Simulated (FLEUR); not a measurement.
# Magnetic state of InNi2SbO6 from several starts, part 2 of 2

A self-consistent run ends on one state, which hangs on the start. Several orders of InNi2SbO6 are started in FLEUR and their energies compared.

FLEUR MaX-R8.1; PBE with U = 6 eV on Ni d; all-electron FLAPW, Dirac cores, scalar-relativistic bands.

So far. Step 2 (Order 1, typed as ferro ++): After 42 cycles the largest moment stands at 1.78 μB.

**3. Start 2: antiferro +-**

Another pattern of signs weighs the neighbour shells otherwise.

File inp.xml:

```
<?xml version="1.0" encoding="UTF-8" standalone="no"?>
<fleurInput fleurInputVersion="0.39">
   <comment>
      InNi2SbO6
   </comment>
   <calculationSetup>
      <cutoffs Kmax="4.4" Gmax="13.2" GmaxXC="13.2" numbands="0"/>
      <scfLoop itmax="120" minDistance="0.0001" maxIterBroyd="15" imix="Anderson" alpha="0.05" precondParam="0.0" spinf="2.0" sdNocoIR="T"/>
      <coreElectrons ctail="T" frcor="F" kcrel="0" coretail_lmax="0"/>
      <xcFunctional name="pbe" relativisticCorrections="F"/>
      <magnetism jspins="2"/>
      <soc l_soc="F" theta="0.0" phi="0.0" spav="F"/>
      <expertModes spex="0" secvar="F"/>
      <geometryOptimization l_f="F" forcealpha="1.0" forcemix="BFGS" epsdisp="0.00001" epsforce="0.00001"/>
      <ldaU l_linMix="F" mixParam="0.05" spinf="1.0"/>
   </calculationSetup>
   <cell>
      <bzIntegration valenceElectrons="100.0" mode="hist" fermiSmearingEnergy="0.00183747">
         <kPointListSelection listName="default-1"/>
         <xi:include xmlns:xi="http://www.w3.org/2001/XInclude" href="kpts.xml"> </xi:include>
      </bzIntegration>
      <xi:include xmlns:xi="http://www.w3.org/2001/XInclude" href="sym.xml"> </xi:include>
      <bulkLattice scale="1.0">
         <bravaisMatrix>
            <row-1>    4.9948372354576973     2.8837706224445014     8.9699020975136996</row-1>
            <row-2>   -4.9948372354576973     2.8837706224445014     8.9699020975136996</row-2>
            <row-3>    0.0000000000000000    -5.7675412449078998     8.9699020975136996</row-3>
         </bravaisMatrix>
      </bulkLattice>
   </cell>
   <atomSpecies>
      <species name="Indium (In)" element="In" atomicNumber="49">
         <mtSphere radius="2.59" gridPoints="857" logIncrement="0.015"/>
         <atomicCutoffs lmax="10" lnonsphr="8"/>
         <electronConfig flipSpins="F">
            <coreConfig>(1s1/2) (2s1/2) (2p1/2) (2p3/2) (3s1/2) (3p1/2) (3p3/2) (4s1/2) (3d3/2) (3d5/2) (4p1/2) (4p3/2)</coreConfig>
            <valenceConfig>(5s1/2) (4d3/2) (4d5/2) (5p1/2) (5p3/2)</valenceConfig>
            <stateOccupation state="(5p1/2)" spinUp="0.166667" spinDown="0.166667"/>
            <stateOccupation state="(5p3/2)" spinUp="0.333333" spinDown="0.333333"/>
         </electronConfig>
         <energyParameters s="5" p="5" d="5" f="4"/>
         <lo type="SCLO" l="2" n="4" eDeriv="0"/>
      </species>
      <species name="Nickel (Ni2.001" element="Ni" atomicNumber="28">
         <mtSphere radius="2.45" gridPoints="811" logIncrement="0.015"/>
         <atomicCutoffs lmax="10" lnonsphr="8"/>
         <electronConfig flipSpins="F">
            <coreConfig>(1s1/2) (2s1/2) (2p1/2) (2p3/2)</coreConfig>
            <valenceConfig>(3s1/2) (3p1/2) (3p3/2) (4s1/2) (3d3/2) (3d5/2)</valenceConfig>
            <stateOccupation state="(3d3/2)" spinUp="2.0" spinDown="1.2"/>
            <stateOccupation state="(3d5/2)" spinUp="3.0" spinDown="1.8"/>
         </electronConfig>
         <energyParameters s="4" p="4" d="3" f="4"/>
         <ldaU l="2" U="6.0" J="0.0" l_amf="F"/>
         <lo type="SCLO" l="0" n="3" eDeriv="0"/>
         <lo type="SCLO" l="1" n="3" eDeriv="0"/>
      </species>
      <species name="Nickel (Ni-2.001" element="Ni" atomicNumber="28">
         <mtSphere radius="2.45" gridPoints="811" logIncrement="0.015"/>
         <atomicCutoffs lmax="10" lnonsphr="8"/>
         <electronConfig flipSpins="F">
            <coreConfig>(1s1/2) (2s1/2) (2p1/2) (2p3/2)</coreConfig>
            <valenceConfig>(3s1/2) (3p1/2) (3p3/2) (4s1/2) (3d3/2) (3d5/2)</valenceConfig>
            <stateOccupation state="(3d3/2)" spinUp="1.2" spinDown="2.0"/>
            <stateOccupation state="(3d5/2)" spinUp="1.8" spinDown="3.0"/>
         </electronConfig>
         <energyParameters s="4" p="4" d="3" f="4"/>
         <ldaU l="2" U="6.0" J="0.0" l_amf="F"/>
         <lo type="SCLO" l="0" n="3" eDeriv="0"/>
         <lo type="SCLO" l="1" n="3" eDeriv="0"/>
      </species>
      <species name="Antimony (Sb)" element="Sb" atomicNumber="51">
         <mtSphere radius="2.36" gridPoints="781" logIncrement="0.016"/>
         <atomicCutoffs lmax="8" lnonsphr="6"/>
         <electronConfig flipSpins="F">
            <coreConfig>(1s1/2) (2s1/2) (2p1/2) (2p3/2) (3s1/2) (3p1/2) (3p3/2) (4s1/2) (3d3/2) (3d5/2) (4p1/2) (4p3/2)</coreConfig>
            <valenceConfig>(5s1/2) (4d3/2) (4d5/2) (5p1/2) (5p3/2)</valenceConfig>
            <stateOccupation state="(5p1/2)" spinUp="0.500000" spinDown="0.500000"/>
            <stateOccupation state="(5p3/2)" spinUp="1.000000" spinDown="1.000000"/>
         </electronConfig>
         <energyParameters s="5" p="5" d="5" f="4"/>
         <lo type="SCLO" l="2" n="4" eDeriv="0"/>
      </species>
      <species name="Oxygen (O)" element="O" atomicNumber="8">
         <mtSphere radius="1.33" gridPoints="441" logIncrement="0.024"/>
         <atomicCutoffs lmax="6" lnonsphr="4"/>
         <electronConfig flipSpins="F">
            <coreConfig>(1s1/2)</coreConfig>
            <valenceConfig>(2s1/2) (2p1/2) (2p3/2)</valenceConfig>
            <stateOccupation state="(2p1/2)" spinUp="0.666667" spinDown="0.666667"/>
            <stateOccupation state="(2p3/2)" spinUp="1.333333" spinDown="1.333333"/>
         </electronConfig>
         <energyParameters s="2" p="2" d="3" f="4"/>
      </species>
   </atomSpecies>
   <atomGroups>
      <atomGroup species="Indium (In)">
         <relPos label="                   1">.2056830000 .2056830000 .2056830000</relPos>
         <force calculate="T" relaxXYZ="TTT"/>
      </atomGroup>
      <atomGroup species="Nickel (Ni2.001">
         <relPos label="                   2">-.0016320000 -.0016320000 -.0016320000</relPos>
         <force calculate="T" relaxXYZ="TTT"/>
      </atomGroup>
      <atomGroup species="Nickel (Ni-2.001">
         <relPos label="                   3">.4931743300 .4931743300 .4931743300</relPos>
         <force calculate="T" relaxXYZ="TTT"/>
      </atomGroup>
      <atomGroup species="Antimony (Sb)">
         <relPos label="                   4">-.3040490000 -.3040490000 -.3040490000</relPos>
         <force calculate="T" relaxXYZ="TTT"/>
      </atomGroup>
      <atomGroup species="Oxygen (O)">
         <relPos label="                   5">-.2135420000 .0838620000 .4128670000</relPos>
         <relPos label="                   6">.0838620000 .4128670000 -.2135420000</relPos>
         <relPos label="                   7">.4128670000 -.2135420000 .0838620000</relPos>
         <force calculate="T" relaxXYZ="TTT"/>
      </atomGroup>
      <atomGroup species="Oxygen (O)">
         <relPos label="                   8">.3021400000 -.1171500000 -.3849550000</relPos>
         <relPos label="                   9">-.1171500000 -.3849550000 .3021400000</relPos>
         <relPos label="                  10">-.3849550000 .3021400000 -.1171500000</relPos>
         <force calculate="T" relaxXYZ="TTT"/>
      </atomGroup>
   </atomGroups>
   <output dos="F" band="F" slice="F">
      <bandDOS minEnergy="-.5*Htr" maxEnergy="0.5*Htr" sigma="0.015" storeEVData="T"/>
      <plotting iplot="0" polar="F">
         <plot TwoD="T" vec1="  1.0  0.0  0.0" vec2="  0.0  1.0  0.0" vec3="  0.0  0.0  1.0" zero="  0.0  0.0  0.0" file="plot"/>
      </plotting>
      <moessbauerParams electricFieldGradient="F" isomerShift="F" coreHyperfine="F" valenceHyperfine="F"/>
   </output>
</fleurInput>
```

File crystal.txt:

```
InNi2SbO6
&input film=F cartesian=F /
2.64315403721  1.52602569489  4.74666777410
-2.64315403721  1.52602569489  4.74666777410
0.00000000000  -3.05205138979  4.74666777410
1.8897261246
1.0 1.0 1.0

10
49 0.20568300000  0.20568300000  0.20568300000
28 0.99836800000  0.99836800000  0.99836800000 : 2.001
28 0.49317433000  0.49317433000  0.49317433000 : -2.001
51 0.69595100000  0.69595100000  0.69595100000
8 0.78645800000  0.08386200000  0.41286700000
8 0.08386200000  0.41286700000  0.78645800000
8 0.41286700000  0.78645800000  0.08386200000
8 0.30214000000  0.88285000000  0.61504500000
8 0.88285000000  0.61504500000  0.30214000000
8 0.61504500000  0.30214000000  0.88285000000

&kpt div1=6 div2=6 div3=6 gamma=T /
```

Launch:

```
$ OMP_NUM_THREADS=1 inpgen -f crystal.txt > inpgen.log  # inp.xml is then edited as shown
$ OMP_NUM_THREADS=1 mpirun -n 4 fleur_MPI > fleur.log
```

The program printed:

```text
[banner, memory and clock lines left out]
Welcome to FLEUR        (www.flapw.de)
      MaX-Release 8.1          (www.max-centre.eu)

 ========== k-point set info ==========
 Selected k-point list: default-1
 k-point list type: mesh
 6 x 6 x 6
 Number of k points: 40

 ------------Calculation Setup---------------------------
 Number of PE/node        :            4
 Number of OMP-threads    :            1
 k-points in parallel     :            4
 pe's per k-point         :            1
 No of k-point loops      :           10
 Eigenvalue solver        :       lapack
 Number of basis functions:         1224
 Approximate size of matrices (H+S) per k-point:         0.045 GB
 no density matrix found ... skipping LDA+U
 Reset of history
 Iteration:     1   Distance:      29.06537824 me/bohr^3
 Iteration:     2   Distance:      28.23451159 me/bohr^3
 Iteration:     3   Distance:      25.60758531 me/bohr^3
 Iteration:     4   Distance:      14.49673521 me/bohr^3
 Iteration:     5   Distance:       7.86855454 me/bohr^3
 Iteration:     6   Distance:       5.67327374 me/bohr^3
 Iteration:     7   Distance:       1.29848534 me/bohr^3
 Iteration:     8   Distance:       1.21721173 me/bohr^3
 Iteration:     9   Distance:       0.35403936 me/bohr^3
 Iteration:    10   Distance:       0.24492193 me/bohr^3
[... 20 iterations left out ...]
 Iteration:    31   Distance:       0.00063132 me/bohr^3
 Iteration:    32   Distance:       0.00074360 me/bohr^3
 Iteration:    33   Distance:       0.00061867 me/bohr^3
 Iteration:    34   Distance:       0.00030812 me/bohr^3
 Iteration:    35   Distance:       0.00029022 me/bohr^3
 Iteration:    36   Distance:       0.00022568 me/bohr^3
 Iteration:    37   Distance:       0.00025472 me/bohr^3
 Iteration:    38   Distance:       0.00022553 me/bohr^3
 Iteration:    39   Distance:       0.00010393 me/bohr^3
 Iteration:    40   Distance:       0.00005549 me/bohr^3

 ********************************************************************
 Run finished successfully
 Stop message:
   all done
 ********************************************************************

--- out.xml (last complete iteration) ---
<iteration numberForCurrentRun="   40" overallNumber="   40">
         [... left out ...]
         <bandgap value="1.5924174245" units="eV"/>
         <sumValenceSingleParticleEnergies value="-47.4510508065" units="Htr"/>
         <FermiEnergy value="0.2335902134" units="Htr"/>
         <valenceDensity>
            <mtCharges spin="1">
               <mtCharge atomType="1" total="5.6987317" s="0.2987789" p="0.2920907" d="5.0237065" f="0.0582732"/>
               <mtCharge atomType="2" total="9.4843997" s="1.1906218" p="3.2364381" d="4.9874974" f="0.0473803"/>
               <mtCharge atomType="3" total="7.6870451" s="1.1790513" p="3.2190198" d="3.2270114" f="0.0427221"/>
               <mtCharge atomType="4" total="6.1997894" s="0.4744590" p="0.5085532" d="5.1133862" f="0.0791182"/>
               <mtCharge atomType="5" total="2.1101805" s="0.6620016" p="1.4460201" d="0.0019083" f="0.0002156"/>
               <mtCharge atomType="6" total="2.1124393" s="0.6621453" p="1.4478813" d="0.0021329" f="0.0002391"/>
            </mtCharges>
            <mtCharges spin="2">
               <mtCharge atomType="1" total="5.6961000" s="0.2975424" p="0.2912525" d="5.0231200" f="0.0582370"/>
               <mtCharge atomType="2" total="7.7341694" s="1.1859714" p="3.2340463" d="3.2449648" f="0.0473866"/>
               <mtCharge atomType="3" total="9.4476263" s="1.1843870" p="3.2213881" d="4.9792144" f="0.0428709"/>
               <mtCharge atomType="4" total="6.2019786" s="0.4757721" p="0.5087972" d="5.1141089" f="0.0791149"/>
               <mtCharge atomType="5" total="2.1058145" s="0.6624256" p="1.4411829" d="0.0019503" f="0.0002192"/>
               <mtCharge atomType="6" total="2.1144407" s="0.6613103" p="1.4507874" d="0.0020753" f="0.0002293"/>
            </mtCharges>
            <spinDependentCharge spin="1" total="50.0000000" interstitial="8.2621748" mtSpheres="41.7378252"/>
            <spinDependentCharge spin="2" total="50.0000000" interstitial="8.2593601" mtSpheres="41.7406399"/>
            <totalCharge value="100.0000000000"/>
         </valenceDensity>
         [... left out ...]
         <magneticMomentsInMTSpheres units="muBohr">
            <globalMagMoment atomType="1" vec="0.00000   0.00000   0.00263"/>
            <localMagMoment atomType="1" vec="0.00000   0.00000   0.00263"/>
            <globalMagMoment atomType="2" vec="0.00000   0.00000   1.75023"/>
            <localMagMoment atomType="2" vec="0.00000   0.00000   1.75023"/>
            <globalMagMoment atomType="3" vec="0.00000   0.00000  -1.76058"/>
            <localMagMoment atomType="3" vec="0.00000   0.00000  -1.76058"/>
            <globalMagMoment atomType="4" vec="0.00000   0.00000  -0.00219"/>
            <localMagMoment atomType="4" vec="0.00000   0.00000  -0.00219"/>
            <globalMagMoment atomType="5" vec="0.00000   0.00000   0.00437"/>
            <localMagMoment atomType="5" vec="0.00000   0.00000   0.00437"/>
            <globalMagMoment atomType="6" vec="0.00000   0.00000  -0.00200"/>
            <localMagMoment atomType="6" vec="0.00000   0.00000  -0.00200"/>
         </magneticMomentsInMTSpheres>
         [... left out ...]
         <totalEnergy value="   -15859.9340653154" units="Htr">
            <sumOfEigenvalues value="    -9432.2023224359">
               <coreElectrons value="-9384.7512716294"/>
               <valenceElectrons value="-47.4510508065"/>
            </sumOfEigenvalues>
            <densityCoulombPotentialIntegral value="-25331.0059141008"/>
            <densityEffectivePotentialIntegral value="-25994.0974135327"/>
            <chargeDenXCDenIntegral value="-509.4255732569"/>
            <FockExchangeEnergyValence value="0.0000000000"/>
            <FockExchangeEnergyCore value="0.0000000000"/>
         [... left out ...]
            <dftUCorrection value="-1.7353489683"/>
            <tkbTimesEntropy value="0.0000000000"/>
            <freeEnergy value="-15859.9340653154"/>
            <extrapolationTo0K value="-15859.9340653154"/>
         </totalEnergy>
         [... left out ...]
         <ldaUDensityMatrixConvergence>
            <distance spin="1" distance="0.000004"/>
            <distance spin="2" distance="0.000002"/>
         </ldaUDensityMatrixConvergence>
         <densityConvergence units="me/bohr^3">
            <chargeDensity spin="1" distance="0.0000347665"/>
            <chargeDensity spin="2" distance="0.0000333541"/>
            <overallChargeDensity distance="0.0000554877"/>
            <spinDensity distance="0.0000395414"/>
         </densityConvergence>
      </iteration>
```

The job ended after 18 min (4 MPI ranks of AMD EPYC 7R13 (Zen 3), shared host; peak memory 0.97 GiB; 70 min of CPU time).

Spin moment in the muffin-tin sphere by atom:

```
atom  spin moment in the muffin-tin sphere (μB)
 In1                                       0.00
 Ni2                                       1.75
 Ni3                                      -1.76
 Sb4                                       0.00
  O5                                       0.00
  O6                                       0.00
  O7                                       0.00
  O8                                       0.00
  O9                                       0.00
 O10                                       0.00
```

Numbers from this step:

- free energy: -431570.7917 eV
- program's band gap on this mesh (in a metal only a level spacing): 1.592 eV
- magnetization: 0 μB
- final state: antiferromagnetic

It lies 16.9 meV a seeded atom under the first start, and its largest moment is 1.76 μB against 1.78 μB.

**4. Order 3, typed as no spin polarisation**

A spinless run shows what the cell costs with no moments; under a U that can hold a penalty on part-filled orbitals beside the lost exchange.

inp.xml: that of step 3 with these lines changed.

```diff
@@ -10,3 +10,3 @@
       <xcFunctional name="pbe" relativisticCorrections="F"/>
-      <magnetism jspins="2"/>
+      <magnetism jspins="1"/>
       <soc l_soc="F" theta="0.0" phi="0.0" spav="F"/>
@@ -43,3 +43,3 @@
       </species>
-      <species name="Nickel (Ni2.001" element="Ni" atomicNumber="28">
+      <species name="Nickel (Ni)" element="Ni" atomicNumber="28">
          <mtSphere radius="2.45" gridPoints="811" logIncrement="0.015"/>
@@ -49,18 +49,4 @@
             <valenceConfig>(3s1/2) (3p1/2) (3p3/2) (4s1/2) (3d3/2) (3d5/2)</valenceConfig>
-            <stateOccupation state="(3d3/2)" spinUp="2.0" spinDown="1.2"/>
-            <stateOccupation state="(3d5/2)" spinUp="3.0" spinDown="1.8"/>
-         </electronConfig>
-         <energyParameters s="4" p="4" d="3" f="4"/>
-         <ldaU l="2" U="6.0" J="0.0" l_amf="F"/>
-         <lo type="SCLO" l="0" n="3" eDeriv="0"/>
-         <lo type="SCLO" l="1" n="3" eDeriv="0"/>
-      </species>
-      <species name="Nickel (Ni-2.001" element="Ni" atomicNumber="28">
-         <mtSphere radius="2.45" gridPoints="811" logIncrement="0.015"/>
-         <atomicCutoffs lmax="10" lnonsphr="8"/>
-         <electronConfig flipSpins="F">
-            <coreConfig>(1s1/2) (2s1/2) (2p1/2) (2p3/2)</coreConfig>
-            <valenceConfig>(3s1/2) (3p1/2) (3p3/2) (4s1/2) (3d3/2) (3d5/2)</valenceConfig>
-            <stateOccupation state="(3d3/2)" spinUp="1.2" spinDown="2.0"/>
-            <stateOccupation state="(3d5/2)" spinUp="1.8" spinDown="3.0"/>
+            <stateOccupation state="(3d3/2)" spinUp="1.600000" spinDown="1.600000"/>
+            <stateOccupation state="(3d5/2)" spinUp="2.400000" spinDown="2.400000"/>
          </electronConfig>
@@ -100,3 +86,3 @@
       </atomGroup>
-      <atomGroup species="Nickel (Ni2.001">
+      <atomGroup species="Nickel (Ni)">
          <relPos label="                   2">-.0016320000 -.0016320000 -.0016320000</relPos>
@@ -104,3 +90,3 @@
       </atomGroup>
-      <atomGroup species="Nickel (Ni-2.001">
+      <atomGroup species="Nickel (Ni)">
          <relPos label="                   3">.4931743300 .4931743300 .4931743300</relPos>
```

crystal.txt: that of step 3 with these lines changed.

```diff
@@ -10,4 +10,4 @@
 49 0.20568300000  0.20568300000  0.20568300000
-28 0.99836800000  0.99836800000  0.99836800000 : 2.001
-28 0.49317433000  0.49317433000  0.49317433000 : -2.001
+28 0.99836800000  0.99836800000  0.99836800000
+28 0.49317433000  0.49317433000  0.49317433000
 51 0.69595100000  0.69595100000  0.69595100000
```

The program printed:

```text
[banner, memory and clock lines left out]
Welcome to FLEUR        (www.flapw.de)
      MaX-Release 8.1          (www.max-centre.eu)

 ========== k-point set info ==========
 Selected k-point list: default-1
 k-point list type: mesh
 6 x 6 x 6
 Number of k points: 40

 [... set-up left out ...]
 no density matrix found ... skipping LDA+U
 Reset of history
 Iteration:     1   Distance:      28.10382153 me/bohr^3
 Iteration:     2   Distance:      28.38360634 me/bohr^3
 Iteration:     3   Distance:      34.61992205 me/bohr^3
 Iteration:     4   Distance:      23.62063430 me/bohr^3
[...]
<sumOfEigenvalues value="    -9430.6842314280">
               <coreElectrons value="-9384.4249010701"/>
               <valenceElectrons value="-46.2593303579"/>
            </sumOfEigenvalues>
         [... left out ...]
            <freeEnergy value="-15859.7791418935"/>
            <extrapolationTo0K value="-15859.7778846344"/>
         </totalEnergy>
         [... left out ...]
         <ldaUDensityMatrixConvergence>
            <distance spin="1" distance="0.000008"/>
         </ldaUDensityMatrixConvergence>
         <densityConvergence units="me/bohr^3">
            <chargeDensity spin="1" distance="0.0000785961"/>
         </densityConvergence>
      </iteration>
```

Run time: 24 min. Hardware: 4 MPI ranks; peak memory 0.69 GiB.

Read from the output:

```yaml
free_energy: -431566.5760 eV
program_s_band_gap_on_this_mesh_in_a_metal_only_a_level_spacing: 0.02544 eV
final_state: non-magnetic (no spin polarisation)
```

It lies 2091 meV a seeded atom over the first start.

**5. Ranking**

Free energies are divided by the number of seeded atoms.

Orders:

| start | final state | typed order kept | energy over the lowest (meV a seeded atom) | largest sphere moment (μB) | net moment (μB a primitive cell) | mesh matched | CPU time (s) |
| --- | --- | --- | --- | --- | --- | --- | --- |
| ferro ++ | ferromagnetic | yes | 16.9 | 1.785 | 4 | yes | 4026 |
| antiferro +- | antiferromagnetic | yes | 0 | 1.761 | 0 | yes | 4203 |
| no spin polarisation | non-magnetic | - | 2108 | 0 | 0 | yes | 5668 |

**6. What came out**

```yaml
lowest_state_found: antiferromagnetic (typed antiferro +-)
largest_site_spin_moment: 1.76 μB
next_finished_state: ferromagnetic, 16.9 meV a seeded atom higher
spinless_run_over_the_lowest_under_a_u_no_clean_measure_of_the_moments: 2108 meV a seeded atom
```

**Reading.** The lowest state found is antiferromagnetic, reached from the start antiferro +-, with moments up to 1.76 μB. The next finished state costs 17 meV a seeded atom. Under a U a spinless run can be left with part-filled orbitals, which the U penalises, or fall into a low-spin state, so its energy is no clean measure of what the moments gain. Only 3 starts were tried; other patterns of signs, canted and longer-period orders were not. Computed site moments are spin alone, inside the muffin-tin sphere; measured ones also hold the orbital part and what lies outside the sphere, and fluctuations can lower them.

Comparison with the measured values:

```
        quantity  measured  PBE with U = 6 eV on Ni d
moment (Ni) (μB)      1.89              1.76 (-6.8 %)
```

Measured values from arxiv:1304.0474 (2013).

How well it matches: The moment is off by -6.8 %. No cell relaxation is part of this session.

[Logs and program files are shortened in this print: banners, set-up blocks, solver, clock and traceback lines can be left out without a mark of their own.]

[Logs are printed without paths, hosts, clocks, repeated set-up lines and the standing remarks that a program may print on its own settings, such as how far it seeks lower states.]

[Hosts, paths, dates, database ids (printed as entryN), source tags and the programs' standing remarks are cut or masked in the printed files.]

[Where a cell is said to come from a database of computed structures, the database is the Materials Project.]
